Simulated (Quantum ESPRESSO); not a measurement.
# Angle-resolved view of the (211) face of fcc Al (16-atom slab), part 7 of 7

Wanted: the bands by layer, the work function or ionisation potential, and valence spectra of the (211) face of fcc Al (16-atom slab).

Quantum ESPRESSO 7.5; DFT, PBEsol, plane waves, ultrasoft GBRV pseudopotentials, scalar-relativistic.

So far, work function, upper face (eV): step 7 (planar potential and vacuum level) 4.19.

## (9) Bands by layer (continued)

A(k,E), middle over k along the path and E. Zero: Fermi level.

Ten even steps from '_' (0.09 eV⁻¹) to '@' (4.26 eV⁻¹), each cell a mean:
```
::--==::--::::--::::....------====::----....--..--==::------
::::--------..::::::__..--====--++++--::....--::--::======--
..::==::::::::::::......====--========--....::::--::==--==--
--------==--::::--::..::**====----::--::..::::--::::::::==**
::------::::..::==..::::##--::--==--::........==::------==%%
::------::....::....__..==++++====--::......::::::::::----==
======--==....--......::++----==------....__--..::--==----**
----==----::::....::....::------..==--..::::......--++====::
----::==..::--____::::::----::----::..::::--..______::==----
------**::::..____::::::--::--::::::::..::..______....------
--====--::::....__........----::::::--..::..........::----..
--==--::----........::..----==::--....--::....__......----::
**++==::==..........::::--==::::::....==--............------
@@==----......____..::--..--====..::..::....____....::::--..
::--::....::........__==--::==......::--..............::----
..--::....::::......::::--==::::::..--..::::............----
::::..__............::..==--..::::--................--..::==
..::....__............::**::::::--::............::::::__..##
::..........::....::....==--::--::__..__..::......--__....--
--..........::::::::..__........::..__....--::::::......::..
__......__..__::::....____..____........____::::::......::__
__............::::..__..__....__......__......::::....::..__
```
Columns: k along the path (Å⁻¹) from 0 to 4.78 (not evenly spaced); rows upwards: E (eV) from -7.7 to 2.65.

Peaks of A(k,E) at the labelled points: for each region the eleven nearest the zero at most, each over 6 % of that point's highest, and the highest may be left out; weight and spread sum the levels within three half widths or 0.3 eV, so near peaks share levels. Peaks of the spectral function, the first 40 of 159 rows:

| point | weight on | E (eV) | A (1/eV) | weight near the peak | rms spread of levels (eV) |
| --- | --- | --- | --- | --- | --- |
| (½,0) | total | -2.58 | 5.93 | 4 | 0.202 |
| (½,0) | total | -2.18 | 5.722 | 4 | 0.202 |
| (½,0) | total | -1.7 | 5.453 | 2 | 0 |
| (½,0) | total | -1.18 | 5.372 | 2 | 0 |
| (½,0) | total | -0.66 | 5.619 | 4 | 0.181 |
| (½,0) | total | -0.32 | 5.485 | 4 | 0.181 |
| (½,0) | total | 0.36 | 5.095 | 2 | 0 |
| (½,0) | total | 1 | 6.015 | 4 | 0.123 |
| (½,0) | total | 1.2 | 5.957 | 4 | 0.123 |
| (½,0) | total | 2.08 | 5.582 | 4 | 0.142 |
| (½,0) | total | 2.34 | 5.544 | 4 | 0.142 |
| (½,0) | top | -2.58 | 1.745 | 1.187 | 0.202 |
| (½,0) | top | -2.18 | 1.648 | 1.187 | 0.202 |
| (½,0) | top | -1.7 | 1.661 | 0.628 | 0 |
| (½,0) | top | -1.18 | 1.434 | 0.529 | 0 |
| (½,0) | top | -0.66 | 1.409 | 1.072 | 0.18 |
| (½,0) | top | -0.32 | 1.574 | 1.072 | 0.18 |
| (½,0) | top | 0.36 | 1.345 | 0.519 | 0 |
| (½,0) | top | 1 | 1.743 | 1.157 | 0.123 |
| (½,0) | top | 1.2 | 1.72 | 1.157 | 0.123 |
| (½,0) | top | 2.08 | 1.883 | 1.37 | 0.142 |
| (½,0) | top | 2.34 | 1.883 | 1.37 | 0.142 |
| (½,0) | middle | -2.58 | 1.974 | 1.325 | 0.202 |
| (½,0) | middle | -2.18 | 1.986 | 1.325 | 0.202 |
| (½,0) | middle | -1.7 | 1.831 | 0.642 | 0 |
| (½,0) | middle | -1.18 | 2.205 | 0.83 | 0 |
| (½,0) | middle | -0.66 | 2.631 | 1.712 | 0.178 |
| (½,0) | middle | -0.32 | 2.058 | 1.712 | 0.178 |
| (½,0) | middle | 0.36 | 1.92 | 0.761 | 0 |
| (½,0) | middle | 1 | 1.967 | 1.353 | 0.123 |
| (½,0) | middle | 1.2 | 2.09 | 1.353 | 0.123 |
| (½,0) | middle | 2.08 | 1.427 | 0.987 | 0.142 |
| (½,0) | middle | 2.34 | 1.404 | 0.987 | 0.142 |
| Γ | total | -3.06 | 2.901 | 2 | 0.134 |
| Γ | total | -2.12 | 3.145 | 2 | 0.105 |
| Γ | total | -1.98 | 3.139 | 2 | 0.105 |
| Γ | total | -0.92 | 2.534 | 1 | 0 |
| Γ | total | -0.4 | 2.637 | 1 | 0 |
| Γ | total | 0.28 | 3.095 | 3 | 0.19 |
| Γ | total | 0.66 | 5.306 | 4 | 0.271 |

States with weight above 0.08 nearest the zero at (½,0) of the zone, within the window kept, -8.0 to 2.7 eV (levels that the program groups as degenerate share a row):

| E (eV) | weight, total | weight, top | weight, middle |
| --- | --- | --- | --- |
| -2.18 | 2.00 | 0.58 | 0.69 |
| -1.70 | 2.00 | 0.63 | 0.64 |
| -1.18 | 2.00 | 0.53 | 0.83 |
| -0.67 | 2.00 | 0.48 | 1.00 |
| -0.31 | 2.00 | 0.59 | 0.71 |
| 0.36 | 2.00 | 0.52 | 0.76 |
| 0.98 | 2.00 | 0.58 | 0.62 |
| 1.22 | 2.00 | 0.57 | 0.73 |
| 2.08 | 2.00 | 0.68 | 0.50 |
| 2.36 | 2.00 | 0.69 | 0.49 |

States with weight above 0.08 nearest the zero at Γ of the zone, within the window kept, -8.0 to 2.7 eV (levels that the program groups as degenerate share a row):

| E (eV) | weight, total | weight, top | weight, middle |
| --- | --- | --- | --- |
| -1.94 | 1.00 | 0.34 | 0.25 |
| -0.92 | 1.00 | 0.28 | 0.34 |
| -0.39 | 1.00 | 0.32 | 0.33 |
| 0.26 | 1.00 | 0.28 | 0.41 |
| 0.65 | 1.00 | 0.09 | 0.73 |
| 0.67 | 1.00 | 0.09 | 0.75 |
| 1.02 | 1.00 | 0.30 | 0.33 |
| 1.17 | 1.00 | 0.26 | 0.35 |
| 1.27 | 1.00 | 0.30 | 0.28 |
| 1.72 | 1.00 | 0.33 | 0.27 |

States with weight above 0.08 nearest the zero at (0,½) of the zone, within the window kept, -8.0 to 2.7 eV (levels that the program groups as degenerate share a row):

| E (eV) | weight, total | weight, top | weight, middle |
| --- | --- | --- | --- |
| -1.82 | 1.00 | 0.28 | 0.41 |
| -1.76 | 1.00 | 0.31 | 0.35 |
| -1.29 | 1.00 | 0.30 | 0.36 |
| -1.09 | 1.00 | 0.30 | 0.31 |
| -0.19 | 1.00 | 0.30 | 0.30 |
| -0.13 | 1.00 | 0.24 | 0.39 |
| 0.71 | 1.00 | 0.32 | 0.29 |
| 1.16 | 1.00 | 0.25 | 0.42 |
| 1.65 | 1.00 | 0.31 | 0.31 |
| 1.95 | 1.00 | 0.28 | 0.37 |

States with weight above 0.08 nearest the zero at (½,½) of the zone, within the window kept, -8.0 to 2.7 eV (levels that the program groups as degenerate share a row):

| E (eV) | weight, total | weight, top | weight, middle |
| --- | --- | --- | --- |
| -1.94 | 2.00 | 0.53 | 0.77 |
| -1.37 | 2.00 | 0.48 | 0.90 |
| -0.43 | 2.00 | 0.55 | 0.79 |
| -0.30 | 2.00 | 0.36 | 1.17 |
| 0.29 | 2.00 | 0.52 | 0.83 |
| 0.58 | 2.00 | 0.44 | 0.99 |
| 0.68 | 2.00 | 0.38 | 1.10 |
| 0.84 | 2.00 | 0.54 | 0.76 |
| 1.20 | 2.00 | 0.56 | 0.84 |
| 1.36 | 2.00 | 0.70 | 0.54 |

## (10) Other settings: self-consistent run

This step: DFT, PBEsol, plane waves, ultrasoft GBRV pseudopotentials, scalar-relativistic; changed: smearing = "gauss", degauss = 0.00735, ecutwfc = 60 (Quantum ESPRESSO 7.5).

Other settings are tried. It starts from the last accepted geometry of the run before, which hadn't met its force target.

scf.in reads:

```
&control
  calculation = 'scf'
  prefix = 'pes'
  outdir = './tmp'
  pseudo_dir = './pp'
  tprnfor = .true.
/
&system
  ibrav = 0
  nat = 16
  ntyp = 1
  ecutwfc = 60.0
  ecutrho = 300.0
  occupations = 'smearing'
  nbnd = 41
  smearing = 'gauss'
  degauss = 0.00735
/
&electrons
  conv_thr = 9.6e-08
  mixing_beta = 0.3
  electron_maxstep = 120
  mixing_mode = 'local-TF'
/
ATOMIC_SPECIES
Al 26.9815 al_pbesol_v1.uspp.F.UPF
CELL_PARAMETERS angstrom
 2.863506460 0.000000000 0.000000000
 -5.727012930 7.014130450 0.000000000
 0.000000000 0.000000000 26.399344750
ATOMIC_POSITIONS crystal
Al 0.703536750 0.851768370 0.731788170
Al 0.542910680 0.521455340 0.702261710
Al 0.379300320 0.189650160 0.674802560
Al 0.205506070 0.852753030 0.639491290
Al 0.042948250 0.521474130 0.608677820
Al 0.875000000 0.187500000 0.578280640
Al 0.708333330 0.854166670 0.546968390
Al 0.541666670 0.520833330 0.515656130
Al 0.375000000 0.187500000 0.484343870
Al 0.208333330 0.854166670 0.453031610
Al 0.041666670 0.520833330 0.421719360
Al 0.873722270 0.186861140 0.391322190
Al 0.711155920 0.855577960 0.360508670
Al 0.537366000 0.518683000 0.325197450
Al 0.373758280 0.186879140 0.297738270
Al 0.213126850 0.856563420 0.268211870
K_POINTS automatic
16 16 1 0 0 0
```

The run is started by

```console
> OMP_NUM_THREADS=1 mpirun -n 4 pw.x -nk 4 -in scf.in > scf.out
```

Log:

```text
[banner, memory and clock lines left out]
Program PWSCF v.7.5 starts

          URL

     Message from routine setup:
     using ibrav=0 with symmetry is DISCOURAGED, use correct ibrav instead

     G-vector sticks info

     bravais-lattice index     =            0
     lattice parameter (alat)  =       5.4112  a.u.
     unit-cell volume          =    3578.1765 (a.u.)^3
     number of atoms/cell      =           16
     number of atomic types    =            1
     number of electrons       =        48.00
     number of Kohn-Sham states=           41
     kinetic-energy cutoff     =      60.0000  Ry
     charge density cutoff     =     300.0000  Ry
     scf convergence threshold =      9.6E-08
     mixing beta               =       0.3000
     number of iterations used =            8  local-TF  mixing
     Exchange-correlation= SLA  PW   PSX  PSC
                           (   1   4  10   8   0   0   0)

     celldm(1)=   5.411243  celldm(2)=   0.000000  celldm(3)=   0.000000
     celldm(4)=   0.000000  celldm(5)=   0.000000  celldm(6)=   0.000000

     crystal axes: (cart. coord. in units of alat)
               a(1) = (   1.000000   0.000000   0.000000 )
               a(2) = (  -2.000000   2.449490   0.000000 )
               a(3) = (   0.000000   0.000000   9.219237 )

     reciprocal axes: (cart. coord. in units 2 pi/alat)
               b(1) = (  1.000000  0.816496 -0.000000 )
               b(2) = (  0.000000  0.408248  0.000000 )
               b(3) = (  0.000000 -0.000000  0.108469 )

     PseudoPot. # 1 for Al read from file:
     ./pp/al_pbesol_v1.uspp.F.UPF
     Pseudo is Ultrasoft + core correction, Zval =  3.0
     Generated by new atomic code, or converted to UPF format
     Using radial grid of  893 points,  3 beta functions with:
                l(1) =   0
                l(2) =   1
                l(3) =   2
     Q(r) pseudized with  8 coefficients,  rinner =    0.900   0.900   0.900
                                                       0.900   0.900

     atomic species   valence    mass     pseudopotential
     Al                3.00    26.98150     Al( 1.00)

      2 Sym. Ops. (no inversion) found

   Cartesian axes

     site n.     atom                  positions (alat units)
         1        Al     tau(   1) = (  -1.0000000   2.0863981   6.7465286  )
         2        Al     tau(   2) = (  -0.5000000   1.2772996   6.4743172  )
         3        Al     tau(   3) = (  -0.0000000   0.4645462   6.2211647  )
[...]
15        Al     tau(  15) = (  -0.0000000   0.4577586   2.7449197  )
        16        Al     tau(  16) = (  -1.5000000   2.0981435   2.4727088  )

     number of k points=    81  Gaussian smearing, width (Ry)=  0.0073
                       cart. coord. in units 2pi/alat
        k(    1) = (   0.0000000   0.0000000   0.0000000), wk =   0.0078125
        k(    2) = (   0.0000000   0.0255155   0.0000000), wk =   0.0156250
        k(    3) = (   0.0000000   0.0510310   0.0000000), wk =   0.0156250
[...]
k(   80) = (  -0.5000000  -0.2296396   0.0000000), wk =   0.0156250
        k(   81) = (  -0.5000000  -0.6123724   0.0000000), wk =   0.0078125

     Dense  grid:   313971 G-vectors     FFT dimensions: (  30,  96, 288)

     Smooth grid:   224801 G-vectors     FFT dimensions: (  27,  90, 250)

     Initial potential from superposition of free atoms

     starting charge      47.9623, renormalised to      48.0000

     negative rho (up, down):  2.562E-04 0.000E+00
     Starting wfcs are   64 randomized atomic wfcs

     per-process dynamical memory:   598.3 Mb

     Self-consistent Calculation

     iteration #  1     ecut=    60.00 Ry     beta= 0.30
     Davidson diagonalization with overlap
     ethr =  1.00E-02,  avg # of iterations =  3.5

     negative rho (up, down):  3.565E-06 0.000E+00

     total energy              =    -106.50224054 Ry
     estimated scf accuracy    <       1.49161592 Ry

     iteration #  2     ecut=    60.00 Ry     beta= 0.30
     Davidson diagonalization with overlap
     ethr =  3.11E-03,  avg # of iterations =  1.0

     negative rho (up, down):  4.097E-07 0.000E+00

     total energy              =    -106.38454229 Ry
     estimated scf accuracy    <       0.92412561 Ry

     iteration #  3     ecut=    60.00 Ry     beta= 0.30
     Davidson diagonalization with overlap
     ethr =  1.93E-03,  avg # of iterations =  1.3

[...]
total energy              =    -106.43222740 Ry
     estimated scf accuracy    <       0.03180171 Ry

[...]
negative rho (up, down):  1.456E-03 0.000E+00

     total energy              =    -106.42706851 Ry
     estimated scf accuracy    <       0.00002562 Ry

     iteration # 12     ecut=    60.00 Ry     beta= 0.30
     Davidson diagonalization with overlap
     ethr =  5.34E-08,  avg # of iterations =  1.8

     negative rho (up, down):  2.252E-04 0.000E+00

     total energy              =    -106.42707472 Ry
     estimated scf accuracy    <       0.00000870 Ry

     iteration # 13     ecut=    60.00 Ry     beta= 0.30
     Davidson diagonalization with overlap
     ethr =  1.81E-08,  avg # of iterations =  6.0
```

It took 15 min on 4 MPI ranks of Arm Neoverse V1, shared host.

Residual by cycle:

cycle, log10 residual and a bar from the least value:
```
        1        1.3 ##############################
        2        1.1 #############################
        3       -0.4 ####################
        4       -0.5 ####################
        5       -0.8 ##################
        6       -0.8 ##################
        7       -1.1 ################
        8       -1.2 ################
        9       -2.2 ##########
       10       -2.1 ###########
       11       -3.5 ###
       12       -3.9
```

The run was cut off at its time limit.

After 12 cycles the residual stands at 1.2e-4.

## (11) Results

| Item | Value |
| --- | --- |
| work function | 4.19 eV |

In words: The Fermi level of the (211) face of fcc Al (16-atom slab) lies 4.19 eV below the vacuum. No level with weight over 0.3 between −3.0 and 2.7 eV at the labelled points has over 36 % of its weight in the top region and under 6 % in the middle, the test used here for a surface state; levels near these limits can still be surface states of a thicker slab. At 21.2 eV the valence spectrum has its highest listed peaks within 10.8 eV at 0.5 eV (Al 3s), 1.1 eV (Al 3s), 2.1 eV (Al 3s), 2.6 eV (Al 3s) and 4.6 eV (Al 3s). At 1486.7 eV the valence spectrum has its highest listed peaks within 11 eV at 0.5 eV (Al 3s), 1.0 eV (Al 3s), 2.1 eV (Al 3s), 2.6 eV (Al 3s) and 4.6 eV (Al 3s). The shell named is the one with most of the intensity, cross sections included, not always the one with most states there. In the main run, from 1486.7 eV towards hard X-rays the Al 3s share grows by 11 points, as its cross section falls more slowly with photon energy than those of the shells it gains on. The slab's own atoms span 12.2 Å, so bulk bands appear as a few quantum-well levels, and states of the two faces can mix.

[Logs are printed without paths, hosts, clocks, repeated set-up lines and the standing remarks that a program may print on its own settings, such as how far it seeks lower states.]

[Hosts, paths, dates, database ids (printed as entryN), source tags and the programs' standing remarks are cut or masked in the printed files.]

[Maps of the electrostatic potential energy from the unnamed code leave out the sawtooth potential of an applied field or a dipole correction, so their vacuum need not be flat; work functions include it.]
